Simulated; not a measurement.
# Magnetic state of Rb2CoF4 from several starts, part 2 of 2

A self-consistent run ends on one state, which hangs on the start. Several orders of Rb2CoF4 are therefore started and their energies compared.

Plane-wave spin-polarised DFT; first run at PBEsol with U = 3.5 eV on Co d; each input names its own settings.

So far, largest site moment (μB): step 2 (order 1, typed as ferro +) 2.61; step 3 (order 2, typed as antiferro q=(0,0,1/2) +−) 2.59.

## 4. Run 3 (antiferro q=(0,1/2,0) +−)

Level of this step: PBEsol with U = 3.5 eV on Co d; plane-wave spin-polarised DFT, collinear, default PAW files, self-consistent single point.

The density is converged from the given moments; the state reached depends on that start.

The shells start from the occupation matrices of the lowest run so far, in the hope that the orders share one orbital state.

This order needs a doubled cell of 14 atoms.

This run holds the same structure in another cell (b 7.549 → 15.098 Å, c 15.098 → 7.549 Å).

input.yaml

```yaml
crystal:
  lattice:
    - [-2.101867, 2.101867, 6.938967]
    - [4.203734, -4.203734, 13.877934]
    - [2.101867, 2.101867, -6.938967]
  atoms:
    - { symbol: Rb, position: [0.645246, 0.322623, 0.0] }
    - { symbol: Rb, position: [0.645246, 0.822623, 0.0] }
    - { symbol: Rb, position: [0.354754, 0.177377, 0.0] }
    - { symbol: Rb, position: [0.354754, 0.677377, 0.0] }
    - { symbol: Co, position: [0.0, 0.0, 0.0], spin: 3.0 }
    - { symbol: Co, position: [0.0, 0.5, 0.0], spin: -3.0 }
    - { symbol: F, position: [0.0, 0.25, 0.5] }
    - { symbol: F, position: [0.0, 0.75, 0.5] }
    - { symbol: F, position: [0.5, 0.0, 0.5] }
    - { symbol: F, position: [0.5, 0.5, 0.5] }
    - { symbol: F, position: [0.85329, 0.426645, 0.0] }
    - { symbol: F, position: [0.85329, 0.926645, 0.0] }
    - { symbol: F, position: [0.14671, 0.073355, 0.0] }
    - { symbol: F, position: [0.14671, 0.573355, 0.0] }
magnetization:
  spin_polarized: true
kpoints:
  mp_grid: { grid: [10, 5, 10] }
hamiltonian:
  xc: pbesol
  hubbard:
    occupation_matrices:
      a2_more:
        matrix:
          - [0.9953, 0.0, 0.0, 0.0, 0.0]
          - [0.0, 0.998, 0.0, 0.0, 0.0]
          - [0.0, 0.0, 0.998, 0.0, 0.0]
          - [0.0, 0.0, 0.0, 0.9948, 0.0]
          - [0.0, 0.0, 0.0, 0.0, 0.998]
      a2_less:
        matrix:
          - [0.1562, 0.0542, -0.0542, 0.0, 0.1737]
          - [0.0542, 0.582, 0.3902, 0.1047, 0.2415]
          - [-0.0542, 0.3902, 0.582, 0.1047, -0.2415]
          - [0.0, 0.1047, 0.1047, 0.1169, 0.0]
          - [0.1737, 0.2415, -0.2415, 0.0, 0.8011]
    sites:
      - { site: 4, l: d, u_eff: 3.5, starting_ns: [{ spin: up, occupation_matrix: a2_more }, { spin: down, occupation_matrix: a2_less }] }
      - { site: 5, l: d, u_eff: 3.5, starting_ns: [{ spin: up, occupation_matrix: a2_less }, { spin: down, occupation_matrix: a2_more }] }
scf:
  occupations: { method: fermi_dirac, width: 0.1 }
  lower_state_search: "off"
checkpoint:
  write: ground.run
  compress: false
  write_wavefunctions: false
  write_every: 100000
```

Run with:

```
> dft run input.yaml --threads 8 --pin off --max-ram 15360MiB --backend cpu --events-out ev --progress --plain --runs-dir out
```

Numbers of over 12 decimals in the logs are rounded to 6 here.

The program printed:

```text
[...]
Crystal: 14 atoms, lattice volume = 245.242 Å³
Basis set: ecut = 420 eV, 4741 PW (Γ), FFT grids on a1+a3, a2+2a3, a3
Bands: 80, of which v1, the nominal top of the filled ones, is band 63 counted from 1 (62 counted from 0)
Symmetry: 2 space group operations
k-points: 252 of 500
[...]
Starting moments: Σ|m| = 6 μB on 2 of 14 sites
[...]
Free energy (F): -29466.255785 eV
[...]
Internal energy: -29466.255785 eV  (E = F + TS)
E sigma→0 (E₀):  -29466.255785 eV
Entropy (-TS):   -0.000000 eV (-0.000 meV/atom)
Fermi energy:    5.894805 eV
[...]
--- Specified on-site occupations, and those of the state reported ---
  electrons in the specified blocks: 14.4446 specified, 14.4410 found
[...]
Occupation matrices written to <dir>
[key lines of the parts left out:]
SCF converged after 22 iterations
Magnetization: 0.0000 μB (63.0000 up, 63.0000 down)
```

Elapsed: 80 s, on 8 threads of Intel Xeon Platinum 8259CL at 2.50GHz (Skylake/Cascade Lake), shared host; peak memory 6.4 GiB.

Site moment by atom:

```
atom  site moment (μB)
 Rb1              0.00
 Rb2              0.00
 Rb3              0.00
 Rb4              0.00
 Co5              2.60
 Co6             -2.60
  F7              0.00
  F8              0.00
  F9              0.05
 F10             -0.05
 F11             -0.04
 F12              0.04
 F13              0.04
 F14             -0.04
```

The run ends antiferromagnetic, with moments up to 2.60 μB, 2.72 meV an atom below the first run in free energy.

## 5. Run 4 (ferro +)

The density is converged from the given moments; the state reached depends on that start.

An open shell under U can end in several orbital states, so this order is run again from the occupation matrices of the lowest run so far.

input.yaml

```yaml
crystal:
  lattice:
    - [-2.101867, 2.101867, 6.938967]
    - [2.101867, -2.101867, 6.938967]
    - [2.101867, 2.101867, -6.938967]
  atoms:
    - { symbol: Rb, position: [0.645246, 0.645246, 0.0] }
    - { symbol: Rb, position: [0.354754, 0.354754, 0.0] }
    - { symbol: Co, position: [0.0, 0.0, 0.0], spin: 3.0 }
    - { symbol: F, position: [0.0, 0.5, 0.5] }
    - { symbol: F, position: [0.5, 0.0, 0.5] }
    - { symbol: F, position: [0.85329, 0.85329, 0.0] }
    - { symbol: F, position: [0.14671, 0.14671, 0.0] }
magnetization:
  spin_polarized: true
kpoints:
  mp_grid: { grid: [10, 10, 10] }
hamiltonian:
  xc: pbesol
  hubbard:
    occupation_matrices:
      a2_more:
        matrix:
          - [0.9953, 0.0, 0.0, 0.0, 0.0]
          - [0.0, 0.998, 0.0, 0.0, 0.0]
          - [0.0, 0.0, 0.998, 0.0, 0.0]
          - [0.0, 0.0, 0.0, 0.9948, 0.0]
          - [0.0, 0.0, 0.0, 0.0, 0.998]
      a2_less:
        matrix:
          - [0.1562, 0.0542, -0.0542, 0.0, 0.1737]
          - [0.0542, 0.582, 0.3902, 0.1047, 0.2415]
          - [-0.0542, 0.3902, 0.582, 0.1047, -0.2415]
          - [0.0, 0.1047, 0.1047, 0.1169, 0.0]
          - [0.1737, 0.2415, -0.2415, 0.0, 0.8011]
    sites:
      - { site: 2, l: d, u_eff: 3.5, starting_ns: [{ spin: up, occupation_matrix: a2_more }, { spin: down, occupation_matrix: a2_less }] }
scf:
  occupations: { method: fermi_dirac, width: 0.1 }
  lower_state_search: "off"
checkpoint:
  write: ground.run
  compress: false
  write_wavefunctions: false
  write_every: 100000
```

The program printed:

```text
[...]
Crystal: 7 atoms, lattice volume = 122.621 Å³
Basis set: ecut = 420 eV, 2347 PW (Γ), FFT grids on a1+a3, a2+a3, a3
Bands: 40, of which v1, the nominal top of the filled ones, is band 32 counted from 1 (31 counted from 0)
Symmetry: 4 space group operations
k-points: 282 of 1000
[...]
Starting moments: Σ|m| = 3 μB on 1 of 7 sites
[...]
Free energy (F): -14733.108843 eV
[...]
Internal energy: -14733.108843 eV  (E = F + TS)
E sigma→0 (E₀):  -14733.108843 eV
Entropy (-TS):   -0.000000 eV (-0.000 meV/atom)
Fermi energy:    5.886330 eV
[...]
--- Specified on-site occupations, and those of the state reported ---
  electrons in the specified blocks: 7.2223 specified, 7.2148 found
[...]
Occupation matrices written to <dir>
[key lines of the parts left out:]
SCF converged after 21 iterations
Magnetization: 3.0000 μB (33.0000 up, 30.0000 down)
```

Run time: 40 s. Hardware: 8 threads; peak memory 2.3 GiB.

The run ends ferromagnetic, with moments up to 2.61 μB.

It ends on the same state as the earlier run of this order.

## 6. Ranking

Lowest of the starts tried; no proof of the ground state. Ranking, by row:

```
             typed order        final state  order kept  energy over the lowest (meV an atom)  energy (meV a magnetic atom)  largest moment (μB)  net moment (μB a cell)  atoms
antiferro q=(0,0,1/2) +-  antiferromagnetic         yes                                     0                             0                2.585                       0     14
antiferro q=(0,1/2,0) +-  antiferromagnetic         yes                                 2.559                         17.91                2.595                       0     14
                 ferro +      ferromagnetic         yes                                  5.28                         36.96                2.606                       3      7
```

## 7. What came out

```
lowest state found                : antiferromagnetic (typed antiferro q=(0,0,1/2) +−)
largest site moment in that state : 2.59 μB
net moment a cell in that state   : 0 μB
next state                        : antiferromagnetic, 17.9 meV a magnetic atom higher
```

Of the runs that finished, the antiferromagnetic state from the start «antiferro q=(0,0,1/2) +−» lies lowest, with moments up to 2.59 μB, 18 meV a magnetic atom below the next, another antiferromagnetic state. The moments on Co change by no more than 1 % between the orders, so they keep their size.

To bear in mind: Only the starts of this study were tried, which is no proof of the ground state: further patterns and wavevectors are not in the ranking. The cell is a computed entry of a database, at its computed volume; whether it is the phase that this substance takes at low temperature was not checked, so the results belong to this structure alone. The program's own search for lower states was off in the run that this rests on.

[Logs and program files are shortened in this print: banners, set-up blocks, solver, clock and traceback lines can be left out without a mark of their own.]

[Logs are printed without paths, hosts, clocks, repeated set-up lines and the standing remarks that a program may print on its own settings, such as how far it seeks lower states.]

[Hosts, paths, dates, database ids (printed as entryN), source tags and the programs' standing remarks are cut or masked in the printed files.]

[Where a cell is said to come from a database of computed structures, the database is the Materials Project.]
